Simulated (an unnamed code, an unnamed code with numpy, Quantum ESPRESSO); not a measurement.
# Quantum ESPRESSO and the unnamed code on the carriers of H, part 2 of 2

How far can the band-edge numbers of H be trusted? Compute them twice, with different programs.

Quantum ESPRESSO 7.5 and the unnamed code; DFT PBEsol, scalar-relativistic, plane waves, PseudoDojo stringent norm-conserving pseudopotentials (the session's first sound run).

So far. Step 9 (Bands over the whole zone, the unnamed code): The path shows an indirect gap of 8.80 eV (valence top at M, conduction bottom at N). The least direct gap is 9.50 eV. Step 10 (Effective masses, the unnamed code): The refined gap is 8.797 eV, within a few meV of the value on the ground-state mesh.

### Step 11. Transport from the interpolated bands, the unnamed code

This step: DFT PBEsol, scalar-relativistic, plane waves, PAW (unnamed code with numpy post-processing).

Numbers from this step:

```yaml
hole_density_of_states_mass_at_300_k: 3.92 m_e, all valleys
gap_used: 8.797 eV
```

Mean of the diagonal. Table of Seebeck coefficient by n-type doping:

```
n-type doping (cm^-3)  300 K (μV/K)  600 K (μV/K)  900 K (μV/K)
               1.0e17          -798          -889          -942
               1.0e18          -600          -691          -744
               3.0e18          -505          -596          -649
               1.0e19          -402          -492          -546
               3.0e19          -310          -398          -451
               1.0e20          -212          -297          -349
               3.0e20          -133          -208          -257
               1.0e21         -67.5          -122          -164
```

Mean of the diagonal. Seebeck coefficient against p-type doping:

```
p-type doping (cm^-3)  300 K (μV/K)  600 K (μV/K)  900 K (μV/K)
               1.0e17           869           967          1034
               1.0e18           671           768           836
               3.0e18           576           674           741
               1.0e19           473           570           638
               3.0e19           379           476           543
               1.0e20           278           373           440
               3.0e20           191           282           348
               1.0e21           110           189           251
```

Settings: bands on 14×14×14 points, 1509 star functions (5 a point), sums on 81×81×90; no shift of the gap.

The thermal density-of-states mass of electrons, 2.3 mₑ, agrees with 2.3 mₑ from the curvature and the valley count.

### Step 12. Deformation potentials, the unnamed code

This step gave:

- modulus for uniform scaling (Voigt): 0.5 GPa
- conduction volume potential: 0.584 eV, from the electrostatic potential at the nuclei
- valence volume potential: -1.387 eV, from the electrostatic potential at the nuclei
- longitudinal constants: 0.8, 0.8, 1.4 GPa, along x, y and z of the run's Cartesian frame, ions relaxed
- effective acoustic potentials: 1.95, 1.93 eV, electrons and holes, as the scattering model takes them: the volume part, with a shear part where a uniaxial potential or b and d were obtained; below cubic symmetry the r.m.s. over the strain directions that were run, each counted once
- bulk modulus: 0.4 GPa
- volume deformation potential of the gap: 1.971 eV, dE_gap/dlnV

Central differences at +-0.005; hydro per unit volume strain; mean over a degenerate set; potential at the nuclei: smooth potential under a Gaussian of 0.2 Å, mean over atoms; neither reference gives absolute potentials. Deformation, by row:

```
strain        band     point  kx (Å⁻¹)  ky (Å⁻¹)  kz (Å⁻¹)  dE/d(strain), from the electrostatic potential at the nuclei (eV)  the same from the deepest semicore band (eV)  lowest branch less the mean (eV)  highest branch less the mean (eV)
 hydro  conduction         N     0.923         0    -0.719                                                              0.584                                             -                                 -                                  -
 hydro  conduction  Γ-M 0.81         0         0     -1.17                                                             -0.437                                             -                                 -                                  -
 hydro     valence         M         0         0    -1.438                                                             -1.387                                             -                                 -                                  -
    xx  conduction         N     0.923         0    -0.719                                                             -2.189                                             -                                 -                                  -
    xx  conduction         N         0    -0.923    -0.719                                                              2.775                                             -                                 -                                  -
    xx  conduction  Γ-M 0.81         0         0     -1.17                                                              1.654                                             -                                 -                                  -
    xx     valence         M         0         0    -1.438                                                             -0.727                                             -                                 -                                  -
    zz  conduction         N     0.923         0    -0.719                                                              1.165                                             -                                 -                                  -
    zz  conduction  Γ-M 0.81         0         0     -1.17                                                             -4.637                                             -                                 -                                  -
    zz     valence         M         0         0    -1.438                                                             -2.629                                             -                                 -                                  -
```

One per cent more volume, by uniform scaling, moves the gap of 8.80 eV by +20 meV.

### Step 13. Zone-centre phonons and dielectric response, the unnamed code

Phonons follow from the second derivative of the energy, found here by linear response.

This step: DFT PBEsol, scalar-relativistic, plane waves, PAW (unnamed code).

input.yaml reads:

```yaml
crystal:
  lattice:
    - [-1.702294959, 1.702294959, 2.18394351]
    - [1.702294959, -1.702294959, 2.18394351]
    - [1.702294959, 1.702294959, -2.18394351]
  atoms:
    - { symbol: H, position: [0.9130723341, 0.9130723341, 0.0] }
    - { symbol: H, position: [0.0869276659, 0.0869276659, 0.0] }
kpoints:
  mp_grid: { grid: [8, 8, 8] }
hamiltonian:
  xc: pbesol
scf:
  occupations: { method: fixed }
output:
  eigenvalues: true
phonons:
  method: dfpt
  dielectric: true
  rigid_motions: translations
```

Started as:

```bash
dft run input.yaml --threads 4 --pin off --max-ram 9216MiB --backend cpu --events-out ev --progress --plain --runs-dir out
```

Elapsed: 1.6 s, on 4 threads of Arm Neoverse V2, shared host; peak memory 0.29 GiB.

Numbers from this step:

```yaml
vbm_k: -0.5, -0.5, -0.5
cbm_k: 0, -0.5, -0.5
gamma_frequencies: 0, 0, 0, 166.0, 166.0, 4222 cm⁻¹ (negative: imaginary), no LO-TO term
point_group: 4/mmm
```

ε∞:

```
1.45 0.00 0.00
0.00 1.45 0.00
0.00 0.00 1.64
```

ε₀ (ions relaxed, fixed cell):

```
1.45 0.00 0.00
0.00 1.45 0.00
0.00 0.00 1.64
```

The Born charge (rows field, columns displacement) vanishes on all sites.

The ions add nothing to the dielectric constant, as no mode carries a dipole.

### Step 14. Results

| Quantity | Value |
| --- | --- |
| gap | 8.81 (Quantum ESPRESSO), 8.80 (unnamed code) eV |
| electron conductivity mass | 0.811 (Quantum ESPRESSO), 0.81 (unnamed code) mₑ |
| Seebeck, n-type 1e19 cm⁻³, 300 K | -402 (Quantum ESPRESSO), -402 (unnamed code) µV/K |
| Seebeck, p-type 1e19 cm⁻³, 300 K | 473 (Quantum ESPRESSO), 473 (unnamed code) µV/K |
| volume deformation potential of the gap | 1.97 (Quantum ESPRESSO), 1.97 (unnamed code) eV |
| bulk modulus | 0.6 (Quantum ESPRESSO), 0.4 (unnamed code) GPa |
| ε∞ | 1.51 (Quantum ESPRESSO), 1.52 (unnamed code) |
| static dielectric constant | 1.51 (Quantum ESPRESSO), 1.52 (unnamed code) |

**Reading.** The gaps differ by 16 meV. Among the quantities of the table that exceed 0.2 in their units, and the masses, the largest relative difference is in the bulk modulus (33 %), and the median over these 8 is 0.1 %. The programs use different potentials, which explains part of the differences. Potentials of a single edge depend on each program's reference level, so only differences of edges are ranked here. The runs shown took, of CPU time, 8.8 s in the unnamed code, on shared hosts. The structure was relaxed in Quantum ESPRESSO beforehand. The strained runs behind the potentials are not shown. Semilocal functionals usually give gaps that are too small, and light masses that are too light along with them.

[Launcher and loader lines and one remark on files are left out of these logs.]

[Logs are printed without paths, hosts, clocks, repeated set-up lines and the standing remarks that a program may print on its own settings, such as how far it seeks lower states.]

[Hosts, paths, dates, database ids (printed as entryN), source tags and the programs' standing remarks are cut or masked in the printed files.]
